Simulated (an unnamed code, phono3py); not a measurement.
# Scattering channels in RbCl (Fm-3m), one at a time, part 5 of 5

Aim: with force constants in hand, see how mesh, solver, isotopes and boundaries change the conductivity of RbCl.

Measurements to reproduce:
- thermal conductivity 2.8 W/m/K near room temperature (given in “Combining the AFLOW GIBBS and Elastic Libraries to efficiently and robustly screen thermo-mechanical properties of solids”, 2017, arXiv:1611.05714)

phono3py 4.10.0; DFT LDA, scalar-relativistic, plane waves, PAW; phono3py on the unnamed code's force constants.

So far, κ at 300 K (W/m/K): step 2 (relaxation-time solution) 4.96; step 19 (Gaussian smearing, third order supercell 3×3×3, supercell 6×6×6 (run 2)) 5.44; step 21 (without the dipole term, third order supercell 3×3×3, supercell 6×6×6) 4.99; step 22 (a changed mass, third order supercell 3×3×3, supercell 6×6×6) 8.23; step 23 (mass disorder, third order supercell 3×3×3, supercell 6×6×6) 4.87.

The database entry behind the starting cell differs from later determinations by our own check (about 0.5 % short), so it need not match the best structure at ambient conditions.

## 24. A faulty attempt, third order supercell 3×3×3, supercell 6×6×6

This input was changed on purpose, to see how the program answers.

phono3py.yaml reads:

```yaml
phono3py:
  version: "4.10.0"
  frequency_unit_conversion_factor: 15.633302
  symmetry_tolerance: 1.00000e-05

physical_unit:
  atomic_mass: "AMU"
  length: "angstrom"

space_group:
  type: "Fm-3m"
  number: 225
  Hall_symbol: "-F 4 2 3"

primitive_matrix:
- [  1.000000000000000,  0.000000000000000,  0.000000000000000 ]
- [  0.000000000000000,  1.000000000000000,  0.000000000000000 ]
- [  0.000000000000000,  0.000000000000000,  1.000000000000000 ]

supercell_matrix:
- [   3,   0,   0 ]
- [   0,   3,   0 ]
- [   0,   0,   3 ]

# [primitive_cell block left out]
unit_cell:
  lattice:
  - [     0.000000000000000,     3.188540650900000,     3.188540650900000 ] # a
  - [     3.188540650900000,     0.000000000000000,     3.188540650900000 ] # b
  - [     3.188540650900000,     3.188540650900000,     0.000000000000000 ] # c
  points:
  - symbol: Rb # 1
    coordinates: [  0.000000000000000,  0.000000000000000,  0.000000000000000 ]
    mass: 85.467800
    reduced_to: 1
  - symbol: Cl # 2
    coordinates: [  0.500000000000000,  0.500000000000000,  0.500000000000000 ]
    mass: 35.450000
    reduced_to: 2

# [supercell block left out]
phonon_supercell_matrix:
- [   6,   0,   0 ]
- [   0,   6,   0 ]
- [   0,   0,   6 ]

# [phonon_primitive_cell block left out]
# [phonon_supercell block left out]
nac:
  born_effective_charge:
  - # 1 (Rb)
    - [  1.157822255154862,  0.000000000000000,  0.000000000000000 ]
    - [  0.000000000000000,  1.157822255154862,  0.000000000000000 ]
    - [  0.000000000000000,  0.000000000000000,  1.157822255154862 ]
  - # 2 (Cl)
    - [ -1.157822255154862,  0.000000000000000,  0.000000000000000 ]
    - [  0.000000000000000, -1.157822255154862,  0.000000000000000 ]
    - [  0.000000000000000,  0.000000000000000, -1.157822255154862 ]
  dielectric_constant:
    - [  2.518556897856578,  0.000000000000000,  0.000000000000000 ]
    - [  0.000000000000000,  2.518556897856579,  0.000000000000000 ]
    - [  0.000000000000000,  0.000000000000000,  2.518556897856579 ]
  unit_conversion_factor: 14.399645
```

The run is started by

```bash
$ phono3py phono3py.yaml --mesh 9 9 9 --br --boundary-mfp 0.0001 --ts 300
```

The log of the run:

```text
[banner, memory and clock lines left out]
Rust backend (phonors) using rayon (16 threads).
Running in phono3py.load mode.
Spglib version 2.8.0
----------------------------- General settings -----------------------------
Run mode: conductivity-RTA
HDF5 data compression filter: gzip
Crystal structure was read from "phono3py.yaml".
Supercell (dim): [3 3 3]
Phonon supercell (dim-fc2): [6 6 6]
Primitive matrix:
  [1. 0. 0.]
  [0. 1. 0.]
  [0. 0. 1.]
Spacegroup: Fm-3m (225)
Use -v option to watch primitive cell, unit cell, and supercell structures.
NAC parameters were read from "phono3py.yaml".
fc3 was read from "fc3.hdf5".
fc2 was read from "fc2.hdf5".
----------------------------- Force constants ------------------------------
Max drift of fc3: -0.00000000 (yyy) -0.00000000 (yyy) -0.00000000 (yyy)
Max drift of fc2: -0.00000000 (zz) -0.00000000 (zz)
--------------------------- Calculation settings ---------------------------
Non-analytical term correction (NAC): True
NAC unit conversion factor:  14.39964
BZ integration: Tetrahedron-method
Temperature:  300.0
Cutoff frequency: 0.01
Mesh sampling: [ 9 9 9 ]
Generating grid system ... [ 9 9 9 ]
fc3-r2q-transformation over three atoms: True
--------------------------- Phonon calculations ----------------------------
  PRB 50, 13035(R) (1994), PRB 55, 10355 (1997)
  G-cutoff distance: 1.03, Number of G-points: 307, Lambda: 0.17
Running harmonic phonon calculations...
-------------------- Lattice thermal conductivity (RTA) --------------------
Running heat capacity calculations...
Running velocity calculations...
======================= Grid point 0 (1/35) =======================
q-point: ( 0.00  0.00  0.00)
Boundary mean free path (micrometer): 0.00010
Number of triplets: 35
Frequency     group velocity (x, y, z)     |gv|
  -0.000   (   0.000    0.000    0.000)    0.000
  -0.000   (   0.000    0.000    0.000)    0.000
   0.000   (   0.000    0.000    0.000)    0.000
   3.951   (   0.000    0.000    0.000)    0.000
   3.951   (   0.000    0.000    0.000)    0.000
   3.951   (   0.000    0.000    0.000)    0.000
======================= Grid point 1 (2/35) =======================
q-point: ( 0.11  0.00  0.00)
Boundary mean free path (micrometer): 0.00010
Number of triplets: 85
Frequency     group velocity (x, y, z)     |gv|
   0.706   ( -13.147   13.147   13.147)   22.771
   0.706   ( -13.147   13.147   13.147)   22.771
   0.908   ( -17.106   17.106   17.106)   29.629
   3.924   (   0.959   -0.959   -0.959)    1.661
   3.924   (   0.959   -0.959   -0.959)    1.661
   5.416   (   2.580   -2.580   -2.580)    4.468
[32 grid points left out]
======================= Grid point 209 (35/35) =======================
q-point: ( 0.67  0.44  0.22)
Boundary mean free path (micrometer): 0.00010
Number of triplets: 205
Frequency     group velocity (x, y, z)     |gv|
   1.706   (  -0.000   10.587    2.199)   10.812
   1.983   (   0.000   -8.809   -8.591)   12.305
   2.489   (  -0.000    9.220   -2.930)    9.674
   3.854   (   0.000   -3.161    1.291)    3.414
   4.115   (  -0.000    1.582    0.355)    1.621
   4.148   (   0.000   -1.214   -0.438)    1.291
=================== End of collection of collisions ===================
----------- Thermal conductivity (W/m-k) with tetrahedron method -----------
#  T(K)        xx         yy         zz         yz         xz         xy
  300.0       0.041      0.041      0.041      0.000     -0.000     -0.000

Thermal conductivity related properties were written into
"kappa-m999.hdf5".
Summary of calculation was written in "phono3py.yaml".
```

Run time: 3 s. Hardware: 16 threads of Arm Neoverse V2, shared host; peak memory 0.22 GiB.

The run finished. A setting was moved off its sound value on purpose, so it serves as a test and not as the result.

The fault put into the input: a boundary length far too short, shorter than a bond, with which κ at 300 K comes out at 0.0412 W/(m K).

## 25. Summary of results

- κ at 300 K, RTA, natural isotopes, mesh 17×17×17: 4.96 W/m/K
- κ at 300 K, RTA, pure, mesh 17×17×17: 5.03 W/m/K
- κ at 300 K, LBTE, mesh 17×17×17: 5.10 W/m/K
- κ at 300 K, with coherences, mesh 17×17×17: 5.02 W/m/K
- κ at 300 K, no dipole term, mesh 17×17×17: 4.99 W/m/K

**Reading.** On these constants κ of RbCl at 300 K is 4.96 W/(m K) in the base run, by relaxation time; smearing and coherences move that between 4.96 and 5.44. The full solution gives 5.10 W/(m K) (phono3py, mesh 17×17×17). On the same constants and mesh the unnamed code's figure, which includes its coherence part, and phono3py's, which doesn't, differ by up to 2.3 %; with phono3py's own coherence part added, which is defined differently, the largest difference is 0.21 %. The last step of the mesh series (25 to 31) moves κ at 300 K by -0.3 %, while the coarsest mesh gives 63 % of the densest value. Normal processes make 57 % of the three-phonon scattering at 300 K, weighting modes by their heat capacity. A boundary length of 0.03 µm leaves 58 % of κ at 300 K. A boundary length of 0.1 µm leaves 79 % of κ at 300 K. Scaling the mass of Rb by 0.5 at fixed force constants, a model exercise, multiplies the isotope-free κ by 1.64. A mass variance of 0.003 on the Cl sites, typed in place of the natural one, gives 98 % of the base value. A measured thermal conductivity near room temperature is 2.8 W/m/K (arXiv:1611.05714); the calculated 5.10 W/m/K differs by +82 %. The relaxed cell is 8 % smaller in volume than the database cell, which stiffens most phonons and usually raises κ; no run here tested that. Four-phonon, defect and boundary scattering, which are left out, would lower the calculated value; thermal expansion is left out too. The cell of these runs is 8 % smaller in volume than the database cell; frequencies and all that rests on them shift with it.

[Logs are printed without paths, hosts, clocks, repeated set-up lines and the standing remarks that a program may print on its own settings, such as how far it seeks lower states.]

[Hosts, paths, dates, database ids (printed as entryN), source tags and the programs' standing remarks are cut or masked in the printed files.]

[A step with changed settings may run another functional than the one named; its input shows which.]
